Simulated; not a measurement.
Records of electronic-structure calculations.

```
CdNi3N (Pm-3m): from the cell to its phonons
1.0
     3.79698    0.00000    0.00000
     0.00000    3.79698    0.00000
     0.00000    0.00000    3.79698
Cd Ni N
1 3 1
Direct
  0.00000 0.00000 0.00000
  0.00000 0.50000 0.50000
  0.50000 0.00000 0.50000
  0.50000 0.50000 0.00000
  0.50000 0.50000 0.50000
# method: DFT PBEsol, scalar-relativistic, plane waves, PAW; PAW set soft_1
# program: unnamed code
# settings of one run: cutoff 420 eV, 12×12×12 k-mesh, 2×2×2 q-mesh, Methfessel-Paxton occupations, smearing width 0.2 eV, PAW set soft 1
# cost: 2 runs, 12 min in all on 4 threads of Arm Neoverse V2, shared host (the runs of this entry)
# notes: This run has no spin polarisation, although Ni can carry a moment. The program’s warnings: eigensolver not converged and vibrations at or below zero. With no gap, or one that is small against the smearing, the frequencies hang on the k mesh and the smearing, most of all near Kohn anomalies. The phonon runs are without spin polarisation, although the cell has an odd electron count. The PAW files were made for PBE and serve the other functionals too. A phonon run warned that its eigensolver left some bands unconverged in a pass. The q mesh stands for a supercell only 7.6 Å across, so branches between the solved wavevectors are rough. [rest of the remark cut]
# space group (within 0.01 Å): Pm-3m
# volume per atom: 10.9 Å³
# electronic character: no gap on this mesh
# highest optical mode at the zone centre (no LO-TO term): 525 cm⁻¹
# lowest optical zone-centre mode: 152 cm⁻¹
# lowest mode on the q mesh (acoustic modes at Γ apart): -58.1 cm⁻¹
# highest frequency on the path or at a solved wavevector: 591 cm⁻¹
# imaginary modes on the 2×2×2 q mesh: yes
```

[Logs are printed without paths, hosts, clocks, repeated set-up lines and the standing remarks that a program may print on its own settings, such as how far it seeks lower states.]

[Hosts, paths, dates, database ids (printed as entryN), source tags and the programs' standing remarks are cut or masked in the printed files.]
